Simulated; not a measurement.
# Optical spectrum of NiSe (model structure), level by level

Aim: to see which settings the spectrum of NiSe (model structure) depends on, and what each costs. The structure is a model built here, which may or may not match a known phase.

Method: DFT, PBE, plane-wave PAW, default files, scalar-relativistic, independent-particle optical response without local fields.

## (1) Set-up

The cell holds 4 atoms: 2 Se and 2 Ni. Cell: a = 3.622 Å, b = 3.622 Å, c = 30.527 Å, α = 90.0°, β = 90.0°, γ = 60.0°. All Te replaced by Se in a single layer of NiTe. Vacuum lies along c. The height across the vacuum is the one that the program set for its solve, not the one typed.

## (2) Relaxation

Spectra hang on bond lengths, so the cell is first brought to its minimum.

This step: DFT, PBE, plane-wave PAW, default files, scalar-relativistic, relaxation.

Input file input.yaml:

```yaml
crystal:
  lattice:
    - [3.62163548, 0.0, 0.0]
    - [1.81081775, 3.13642834, 0.0]
    - [0.0, 0.0, 19.58506201]
  atoms:
    - { symbol: Se, position: [0.0, 0.0, 0.41413379] }
    - { symbol: Se, position: [0.66666667, 0.66666667, 0.58586621] }
    - { symbol: Ni, position: [0.0, 0.0, 0.53399763], spin: 1.0 }
    - { symbol: Ni, position: [0.66666667, 0.66666667, 0.46600237], spin: 1.0 }
  periodic: [true, true, false]
magnetization:
  spin_polarized: true
kpoints:
  mp_grid: { grid: [9, 9, 1] }
scf:
  occupations: { method: fermi_dirac, width: 0.05 }
hamiltonian:
  xc: pbe
  pseudopotentials: { kind: paw }
output:
  forces: true
  stress: true
relax:
  f_tol: 0.02
  max_steps: 50
  cell: {}
```

The run is started by

```
dft run input.yaml --threads 4 --pin off --max-ram 8192MiB --backend cpu --events-out ev --progress --plain --runs-dir out
```

Numbers of over 12 decimals in the logs are rounded to 6 here.

The log of the run:

```text
[...]
cell:  # Å, volume = 369.7741 Å³
    - [3.739921, -5.96207013630677e-9, 0]
    - [1.869961, 3.238867, 0]
    - [0, 0, 30.526780]
  atoms:
    - { symbol: Se, position: [-2.6984585795676858e-18, 3.585095176792229e-17, 0.267846] }
    - { symbol: Se, position: [0.666667, 0.666667, 0.373724] }
    - { symbol: Ni, position: [-2.6984585795676858e-18, 3.585095176792229e-17, 0.344855] }
    - { symbol: Ni, position: [0.666667, 0.666667, 0.296715] }
[key lines of the parts left out:]
SCF converged after 19 iterations
Magnetization: 0.0000 μB (34.0000 up, 34.0000 down)
Free energy (F): -22618.686344 eV
Fermi energy:    -4.728531 eV
P = ½ c Tr σ = 0.0072 N/m
```

The job ended after 48 s (4 threads of Arm Neoverse V1, shared host; peak memory 0.98 GiB; 3 min of CPU time).

With the open boundary the program solves in a cell lengthened to 30.5 Å along the normal; volumes below are of that cell.

Step by step:

```
step  energy less that of the first step (eV)  largest force component (eV/Å)  volume (Å³)
   1                                   0.0000                          0.7159       346.75
   2                                  -0.0668                          0.4249       355.54
   3                                  -0.1094                          0.0412       369.48
   4                                  -0.1096                          0.0096       369.77
  5*                                  -0.1104                          0.0098       369.77
```

Relaxation steps marked * repeat the geometry before them on a plane-wave basis chosen anew for their cell, so energy and pressure can jump there.

Forces are held to the 12 operations that the run works with; a distortion that breaks them can't arise in this run.

```
cell as run  before  after  change
      a (Å)   3.622  3.740  +3.3 %
      b (Å)   3.622  3.740  +3.3 %
```

The atoms that moved most (Å, along periodic axes as changes of fractional coordinates times the final cell, across vacuum about the mean position):

```
atom     dx     dy      dz  length
 Ni4  0.000  0.000  -0.069   0.069
 Ni3  0.000  0.000   0.069   0.069
 Se1  0.000  0.000   0.066   0.066
 Se2  0.000  0.000  -0.066   0.066
```

The relaxed structure:

```xyz
4
Lattice="3.7399 0.0000 0.0000 1.8700 3.2389 0.0000 0.0000 0.0000 30.5268" Properties=species:S:1:pos:R:3
Se    0.0000    0.0000    8.1765
Se    3.7399    2.1592   11.4086
Ni    0.0000    0.0000   10.5273
Ni    3.7399    2.1592    9.0578
```

The relaxation ends with a largest force component of 0.0098 eV/Å. No moment survives the cycle: this start ends non-magnetic.

## (3) Spectrum

With the density converged, the vertical transitions are summed over the zone.

This step: DFT, PBE, plane-wave PAW, default files, scalar-relativistic, independent-particle optical response without local fields.

Input file input.yaml:

```yaml
crystal:
  lattice:
    - [3.7399210939, -6.0e-09, 0.0]
    - [1.8699605521, 3.2388666725, 0.0]
    - [0.0, 0.0, 18.23]
  atoms:
    - { symbol: Se, position: [0.0, 0.0, 0.4113515604] }
    - { symbol: Se, position: [0.6666666667, 0.6666666667, 0.5886484396] }
    - { symbol: Ni, position: [0.0, 0.0, 0.5403060713] }
    - { symbol: Ni, position: [0.6666666667, 0.6666666667, 0.4596939287] }
kpoints:
  mp_grid: { grid: [11, 11, 1] }
scf:
  occupations: { method: fermi_dirac, width: 0.05 }
hamiltonian:
  xc: pbe
  pseudopotentials: { kind: paw }
output:
  optics:
    e_range: [0, 10]
    de: 0.05
    sigma: 0.1
    drude_damping: 0.05
    nscf_kmesh: { grid: [21, 21, 1] }
    bands: { spectra_wanted_up_to: 10 }
```

The log of the run:

```text
[...]
Crystal: 4 atoms, lattice volume = 220.822 Å³
Basis set: ecut = 420 eV, 4345 PW (Γ)
Bands: 41, of which v1, the nominal top of the filled ones, is band 34 counted from 1 (33 counted from 0)
[...]
k-points: 16 of 121
[...]
SCF 1 converged in 11 iterations: F = -22618.677443 eV  dr2 = 2.97e-12
[...]
SCF converged after 11 iterations
Free energy (F): -22618.677443 eV
[...]
Fermi energy:    0.452032 eV
[...]
(head of the table of spectra)
# intraband_term = drude
# n_periodic_directions = 2
# eps1_interband_at_0(xx yy zz xy xz yz) = 13.250619 13.250619 4.986973 -0.000000 0.000000 -0.000000
# eps1_interband_at_0_completed(xx yy zz) = 13.313573 13.313573 5.049849
# k_sum = mesh_cells
# eps2_relative_error = 0.0024
# drude_weight_relative_error = 0.0049
# eps1_interband_at_0_relative_error = 0.0079
# f_sum_interband_n_eff(xx yy zz) = 17.694774 17.694774 19.262400
# f_sum_interband_n_eff_momentum_only(xx yy zz) = 14.844608 14.844608 15.632911
# fermi_ev = 0.453200
# fermi_mp_grid = 21 21 1
# fermi_mp_shift = 0 0 0
# occupation_method = fermi_dirac
# smearing_width_ev = 5e-2
# drude_damping_ev = 5e-2
# drude_plasma_energy_squared_ev2(xx yy zz xy xz yz) = 8.465166 8.465166 0.000000 0.000000 0.000000 0.000000
# drude_plasma_energy_ev(xx yy zz) = 2.909496 2.909496 0.000000
# f_sum_intraband_n_eff(xx yy zz) = 1.355698 1.355698 0.000000
# f_sum_n_eff(xx yy zz) = 19.050473 19.050473 19.262400 of n_electrons = 68.000000
```

Wall time 74 s (4 threads); peak memory 1.4 GiB.

Numbers from this step:

- strongest absorbance peak: 1.585 eV
- peak absorbance: 18.67 %
- bands summed: 67
- spectra valid up to: 16.10 eV
- program's estimate of the k-sum error in Im epsilon: 0.24 %
- electrons in the f-sum: 19.05

The absorbance of the free sheet, E ∥ x or y has structure finer than the step of the table below, so its rows give means over 0.5 eV, whole bins alone (the curve runs from 0.3 to 10 eV). Peaks (eV: height): 0.60: 12.1, 1.60: 18.6, 5.85: 12.5, 8.95: 17.6.

Absorbance of the free sheet, E ∥ x or y against photon energy; means over each step:

photon energy (eV), absorbance of the free sheet, E ∥ x or y (%) and a bar:
```
      1.0        5.2 #######
      1.5       12.6 ######################
      2.0        4.7 ######
      2.5        2.8 ##
      3.0        1.6 
      3.5        2.5 ##
      4.0        3.6 ####
      4.5        4.4 ######
      5.0        4.4 ######
      5.5        9.2 ###############
      6.0       10.1 #################
      6.5        8.3 #############
      7.0        5.8 ########
      7.5        6.9 ###########
      8.0       11.5 ####################
      8.5       14.8 ###########################
      9.0       16.6 ##############################
      9.5       12.8 ######################
```

## (4) Uniaxial strain, x +2.0 %

How does the response follow a deformation of the cell?

input.yaml, the sections that differ from step 3:

```yaml
crystal:
  lattice:
    - [3.8147195158, -6.0e-09, 0.0]
    - [1.9073597632, 3.2388666725, 0.0]
    - [0.0, 0.0, 18.23]
  atoms:
    - { symbol: Se, position: [0.0, 0.0, 0.4113515604] }
    - { symbol: Se, position: [0.6666666667, 0.6666666667, 0.5886484396] }
    - { symbol: Ni, position: [0.0, 0.0, 0.5403060713] }
    - { symbol: Ni, position: [0.6666666667, 0.6666666667, 0.4596939287] }
output:
  optics:
    e_range: [0, 10]
    de: 0.05
    sigma: 0.1
    drude_damping: 0.05
    nscf_kmesh: { grid: [20, 20, 1] }
    bands: { spectra_wanted_up_to: 10 }
# kpoints, scf, hamiltonian: as in step 3
```

The log of the run:

```text
[...]
Crystal: 4 atoms, lattice volume = 225.238 Å³
Basis set: ecut = 420 eV, 4393 PW (Γ)
Bands: 41, of which v1, the nominal top of the filled ones, is band 34 counted from 1 (33 counted from 0)
[...]
k-points: 36 of 121
[...]
SCF 1 converged in 11 iterations: F = -22618.664499 eV  dr2 = 4.40e-12
[...]
SCF converged after 11 iterations
Free energy (F): -22618.664499 eV
[...]
Fermi energy:    0.325632 eV
[...]
(head of the table of spectra)
# intraband_term = drude
# n_periodic_directions = 2
[...]
# eps1_interband_at_0_completed(xx yy zz) = 14.011841 13.857317 5.059311
# k_sum = mesh_cells
# eps2_relative_error = 0.0018
# drude_weight_relative_error = 0.0065
# eps1_interband_at_0_relative_error = 0.0092
# f_sum_interband_n_eff(xx yy zz) = 17.613244 17.677045 19.212332
# f_sum_interband_n_eff_momentum_only(xx yy zz) = 14.857710 14.835448 15.619220
# fermi_ev = 0.329441
# fermi_mp_grid = 20 20 1
# fermi_mp_shift = 0 0 0
# occupation_method = fermi_dirac
# smearing_width_ev = 5e-2
# drude_damping_ev = 5e-2
[...]
# drude_plasma_energy_ev(xx yy zz) = 2.867053 2.816625 0.000000
# f_sum_intraband_n_eff(xx yy zz) = 1.342763 1.295943 0.000000
# f_sum_n_eff(xx yy zz) = 18.956007 18.972988 19.212332 of n_electrons = 68.000000
```

Elapsed: 2.4 min, on 4 threads; peak memory 2.7 GiB; 8.8 min of CPU time.

Numbers from this step:

| Quantity | Value |
| --- | --- |
| strongest absorbance peak | 1.520 eV |
| peak absorbance | 19.08 % |
| spectra valid up to | 15.79 eV |
| program's estimate of the k-sum error in Im epsilon | 0.18 % |
| electrons in the f-sum | 18.96 |

The atoms keep their fractional positions in the strained cell; they aren't relaxed.

The strongest peak goes from 1.59 to 1.52 eV, at 1.9 times the base run's time.

## (5) Functional PBEsol

Another local or semilocal functional on the same cell shows how much of the result is the choice of functional.

This step: DFT, PBEsol, plane-wave PAW, default files, scalar-relativistic, independent-particle optical response without local fields.

Edit input.yaml of step 4 so:

```diff
@@ -2,4 +2,4 @@
   lattice:
-    - [3.8147195158, -6.0e-09, 0.0]
-    - [1.9073597632, 3.2388666725, 0.0]
+    - [3.7399210939, -6.0e-09, 0.0]
+    - [1.8699605521, 3.2388666725, 0.0]
     - [0.0, 0.0, 18.23]
@@ -15,3 +15,3 @@
 hamiltonian:
-  xc: pbe
+  xc: pbesol
   pseudopotentials: { kind: paw }
@@ -23,3 +23,3 @@
     drude_damping: 0.05
-    nscf_kmesh: { grid: [20, 20, 1] }
+    nscf_kmesh: { grid: [21, 21, 1] }
     bands: { spectra_wanted_up_to: 10 }
```

The log of the run:

```text
[...]
Crystal: 4 atoms, lattice volume = 220.822 Å³
Basis set: ecut = 420 eV, 4345 PW (Γ)
Bands: 41, of which v1, the nominal top of the filled ones, is band 34 counted from 1 (33 counted from 0)
[...]
k-points: 16 of 121
[...]
SCF 1 converged in 11 iterations: F = -22459.318758 eV  dr2 = 8.49e-12
[...]
SCF converged after 11 iterations
Free energy (F): -22459.318758 eV
[...]
Fermi energy:    0.362726 eV
[...]
(head of the table of spectra)
# intraband_term = drude
# n_periodic_directions = 2
[...]
# eps1_interband_at_0_completed(xx yy zz) = 13.406409 13.406409 5.047048
# k_sum = mesh_cells
# eps2_relative_error = 0.0024
# drude_weight_relative_error = 0.0048
# eps1_interband_at_0_relative_error = 0.0081
# f_sum_interband_n_eff(xx yy zz) = 17.554671 17.554671 19.183535
# f_sum_interband_n_eff_momentum_only(xx yy zz) = 14.714112 14.714112 15.582922
# fermi_ev = 0.363135
# fermi_mp_grid = 21 21 1
# fermi_mp_shift = 0 0 0
# occupation_method = fermi_dirac
# smearing_width_ev = 5e-2
# drude_damping_ev = 5e-2
[...]
# drude_plasma_energy_ev(xx yy zz) = 2.915954 2.915954 0.000000
# f_sum_intraband_n_eff(xx yy zz) = 1.361723 1.361723 0.000000
# f_sum_n_eff(xx yy zz) = 18.916394 18.916394 19.183535 of n_electrons = 68.000000
```

Wall time 72 s (4 threads); peak memory 1.4 GiB.

This step gave:

```
strongest absorbance peak                           : 1.592 eV
peak absorbance                                     : 19.06 %
bands summed                                        : 66
spectra valid up to                                 : 15.71 eV
program's estimate of the k-sum error in Im epsilon : 0.24 %
electrons in the f-sum                              : 18.92
```

The absorbance of the free sheet has structure finer than the step of the table below, so its rows give means over 0.25 eV, whole bins alone (the curve runs from 0.3 to 10 eV). Peaks (eV: height): base run 0.600: 12.1, 1.600: 18.6, 5.850: 12.5, 8.950: 17.6; functional PBEsol 0.600: 12.3, 1.600: 19.0, 5.800: 12.2, 9.000: 17.7.

The runs together. Absorbance of the free sheet against photon energy; means over each step:

```
photon energy (eV)  base run (%)  functional PBEsol (%)
              0.50          7.99                   8.06
              0.75          6.07                   6.17
              1.00          5.28                   5.36
              1.25          6.30                   6.23
              1.50          14.4                   14.4
              1.75          11.1                   11.5
              2.00          3.92                   4.04
              2.25          3.49                   3.50
              2.50          2.78                   2.78
              2.75          1.97                   1.99
              3.00          1.57                   1.60
              3.25          1.58                   1.57
              3.50          2.51                   2.48
              3.75          3.15                   3.25
              4.00          3.76                   3.72
              4.25          3.80                   3.77
              4.50          4.71                   4.78
              4.75          4.05                   4.31
              5.00          4.16                   4.57
              5.25          6.44                   7.16
              5.50          9.53                   9.90
              5.75          11.2                   11.1
              6.00          9.88                   9.36
              6.25          8.77                   8.86
              6.50          8.75                   8.79
              6.75          6.24                   6.28
              7.00          5.46                   5.27
              7.25          6.80                   6.75
              7.50          6.64                   6.78
              7.75          8.33                   9.08
              8.00          11.3                   12.2
              8.25          14.1                   14.3
              8.50          14.7                   15.3
              8.75          16.2                   15.8
              9.00          17.2                   17.2
              9.25          14.7                   14.5
              9.50          12.5                   12.2
              9.75          11.9                   11.4
```

The strongest peak stays at 1.59 eV, at about the same cost.

## (6) A changed input

In this try the input is made faulty on purpose, to show what that does.

This step: DFT, PBE, plane-wave PAW, default files, scalar-relativistic, independent-particle optical response without local fields.

Edit input.yaml of step 5 so:

```diff
@@ -14,4 +14,5 @@
   occupations: { method: fermi_dirac, width: 0.05 }
+  max_iter: 60
 hamiltonian:
-  xc: pbesol
+  xc: pbe
   pseudopotentials: { kind: paw }
@@ -21,3 +22,3 @@
     de: 0.05
-    sigma: 0.1
+    sigma: "0.1 ev"
     drude_damping: 0.05
```

The log of the run:

```text
Error: YAML parse error: error: line 23 column 12: unknown unit factor `ev` — a unit is read by its exact case: `eV` is a unit here, `ev` is not
  --> <input>:23:12
   |
21 |     e_range: [0, 10]
22 |     de: 0.05
23 |     sigma: "0.1 ev"
   |            ^ unknown unit factor `ev` — a unit is read by its exact case: `eV` is a unit here, `ev` is not
24 |     drude_damping: 0.05
25 |     nscf_kmesh: { grid: [21, 21, 1] }
   |
```

Wall time 0.02 s (4 threads); peak memory 0.022 GiB.

The run ended with an error.

The program's message: “Error: YAML parse error: error: line 23 column 12: unknown unit factor `ev` — a unit is read by its exact case: `eV` is a unit here, `ev` is not”

The change that led to it: output.optics.sigma = "0.1 ev".

The base run's input doesn't have this fault.

## (7) Functional LDA

The cell stays as it is, so only the potential changes with the functional.

This step: DFT, LDA, plane-wave PAW, default files, scalar-relativistic, independent-particle optical response without local fields.

Edit input.yaml of step 6 so:

```diff
@@ -14,5 +14,4 @@
   occupations: { method: fermi_dirac, width: 0.05 }
-  max_iter: 60
 hamiltonian:
-  xc: pbe
+  xc: lda
   pseudopotentials: { kind: paw }
@@ -22,3 +21,3 @@
     de: 0.05
-    sigma: "0.1 ev"
+    sigma: 0.1
     drude_damping: 0.05
```

The log of the run:

```text
[...]
Crystal: 4 atoms, lattice volume = 220.822 Å³
Basis set: ecut = 420 eV, 4345 PW (Γ)
Bands: 41, of which v1, the nominal top of the filled ones, is band 34 counted from 1 (33 counted from 0)
[...]
k-points: 16 of 121
[...]
SCF 1 converged in 11 iterations: F = -22314.071764 eV  dr2 = 4.56e-12
[...]
SCF converged after 11 iterations
Free energy (F): -22314.071764 eV
[...]
Fermi energy:    0.162763 eV
[...]
(head of the table of spectra)
# intraband_term = drude
# n_periodic_directions = 2
[...]
# eps1_interband_at_0_completed(xx yy zz) = 13.433111 13.433111 5.090580
# k_sum = mesh_cells
# eps2_relative_error = 0.0024
# drude_weight_relative_error = 0.0047
# eps1_interband_at_0_relative_error = 0.0082
# f_sum_interband_n_eff(xx yy zz) = 17.512483 17.512483 19.135743
# f_sum_interband_n_eff_momentum_only(xx yy zz) = 14.712547 14.712547 15.575371
# fermi_ev = 0.162724
# fermi_mp_grid = 21 21 1
# fermi_mp_shift = 0 0 0
# occupation_method = fermi_dirac
# smearing_width_ev = 5e-2
# drude_damping_ev = 5e-2
[...]
# drude_plasma_energy_ev(xx yy zz) = 2.915668 2.915668 0.000000
# f_sum_intraband_n_eff(xx yy zz) = 1.361457 1.361457 0.000000
# f_sum_n_eff(xx yy zz) = 18.873939 18.873939 19.135743 of n_electrons = 68.000000
```

Elapsed: 72 s, on 4 threads; peak memory 1.4 GiB; 4.7 min of CPU time.

Numbers from this step:

```
strongest absorbance peak : 1.600 eV
peak absorbance           : 19.24 %
spectra valid up to       : 15.75 eV
electrons in the f-sum    : 18.87
```

The absorbance of the free sheet has structure finer than the step of the table below, so its rows give means over 0.5 eV, whole bins alone (the curve runs from 0.3 to 10 eV). Peaks (eV: height): base run 0.60: 12.1, 1.60: 18.6, 5.85: 12.5, 8.95: 17.6; functional LDA 0.60: 12.3, 1.60: 19.2, 5.80: 12.6, 9.00: 18.2.

The runs together. Absorbance of the free sheet against photon energy; means over each step:

```
photon energy (eV)  base run (%)  functional LDA (%)
               1.0          5.19                5.23
               1.5          12.6                12.7
               2.0          4.71                4.96
               2.5          2.78                2.76
               3.0          1.61                1.63
               3.5          2.49                2.54
               4.0          3.57                3.64
               4.5          4.41                4.45
               5.0          4.45                4.84
               5.5          9.16                9.48
               6.0          10.1                10.0
               6.5          8.26                8.44
               7.0          5.81                5.77
               7.5          6.95                7.25
               8.0          11.5                12.7
               8.5          14.8                14.9
               9.0          16.6                16.3
               9.5          12.8                12.2
```

The strongest peak goes from 1.59 to 1.60 eV, at about the same cost.

(Continued in part 2 of 2.)

[Logs are printed without paths, hosts, clocks, repeated set-up lines and the standing remarks that a program may print on its own settings, such as how far it seeks lower states.]

[Hosts, paths, dates, database ids (printed as entryN), source tags and the programs' standing remarks are cut or masked in the printed files.]
